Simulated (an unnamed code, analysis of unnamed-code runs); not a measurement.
## KSbO3 (hole on O): energy with the carrier kept on the first site against fraction of the hop, fitted and tested on a withheld row

System: KSbO3 (hole on O), 16 K, 16 Sb and 48 O in the cell. Cell as run: a = 13.666, b = 13.666, c = 13.666 Å, angles 46.7, 46.7, 46.7°, 80 atoms. From the study “KSbO3 (R-3): a line between two O sites for an added hole”.

Method: energies of the points on the straight line between the two relaxed structures, PBEsol+U (O p 6.0 eV); PAW set soft_1 (analysis of the unnamed code runs 0.2.0). Settings shared by all rows: cutoff 420 eV, 1×1×1 k-mesh, smearing width 0.01 eV. The cell carries charge +1 in a uniform background. At the midpoint the lowest state found shares the carrier between both sites and lies 0.16 eV under a state that keeps it on one, a rough sign of the coupling between the sites. A straight line need not be the lowest path, so the true barrier at this U can be lower, or higher if the ends can still break their symmetry. Limits: sampling at the zone centre alone can move energies of charged and open-shell states by tenths of an eV or more in cells of this size; gap and trapping depend on the U chosen (O p 6.0 eV); spin–orbit coupling, which can matter with heavy atoms, is left out.

Atoms on the straight line between the two relaxed structures; the second site's minimum lies at 0.000 eV.

Results; the value marked ? is withheld:

```
fraction of the hop  energy with the carrier kept on the first site (eV)
                  0                                               0.0000
              0.125                                               0.0372
               0.25                                                    ?
              0.375                                               0.3365
                0.5                                               0.5969
```

**Question.** Choose a law, fit it, and give the withheld energy with the carrier kept on the first site (fraction of the hop = 0.25).

**Law.** A carrier kept on its first site sees a nearly harmonic surface as the atoms move towards the structure of the second site, so its energy rises as λ x² from the minimum, with a cubic term for anharmonicity. In symbols, E = c2 x² + c3 x³, with energy with the carrier kept on the first site in eV.

**Fit.** Least squares on 3 rows gives c2 = 2.4053 and c3 = -0.035093.

```
fraction of the hop  computed      fit  computed − fit
              0.125    0.0372  0.03751        -0.00031
              0.375    0.3365  0.33639         0.00011
                0.5    0.5969  0.59694        -0.00004
```

Carried on to x = 1 the fit gives c2 + c3 = 2.37 eV, an estimate of the reorganisation energy beyond the rows computed; at x = 1/2 it gives 0.597 eV.

**Prediction.** At fraction of the hop = 0.25 the law predicts 0.14978 eV. The computed value is 0.1494 eV, 0.00038 below the prediction (0.3 % of it). The row lies between fitted rows, so this is an interpolation.

Measured cost of this study's runs, whether or not they are used above (unnamed code, KSbO3, 80 atoms, k-mesh 1×1×1, cutoff 420 eV), all on 4 threads of Intel Xeon Platinum 8259CL at 2.50GHz (Skylake/Cascade Lake), shared host:

| run | level | charge | runs | wall time |
| --- | --- | --- | --- | --- |
| relaxation of atoms | PBEsol+U | 0 | 1 | 70 s |
| relaxation of atoms | PBEsol+U, spin-polarised | +1 | 2 | 4.1 to 5.1 min each |
| SCF, from a saved state | PBEsol+U, spin-polarised | +1 | 10 | 50 s to 7.1 min each |
| SCF | PBEsol+U, spin-polarised | +1 | 1 | 69 s |

Each time is that of one step. Some steps read the files of earlier runs, which need not all be listed here.

[Logs are printed without paths, hosts, clocks, repeated set-up lines and the standing remarks that a program may print on its own settings, such as how far it seeks lower states.]

[Hosts, paths, dates, database ids (printed as entryN), source tags and the programs' standing remarks are cut or masked in the printed files.]
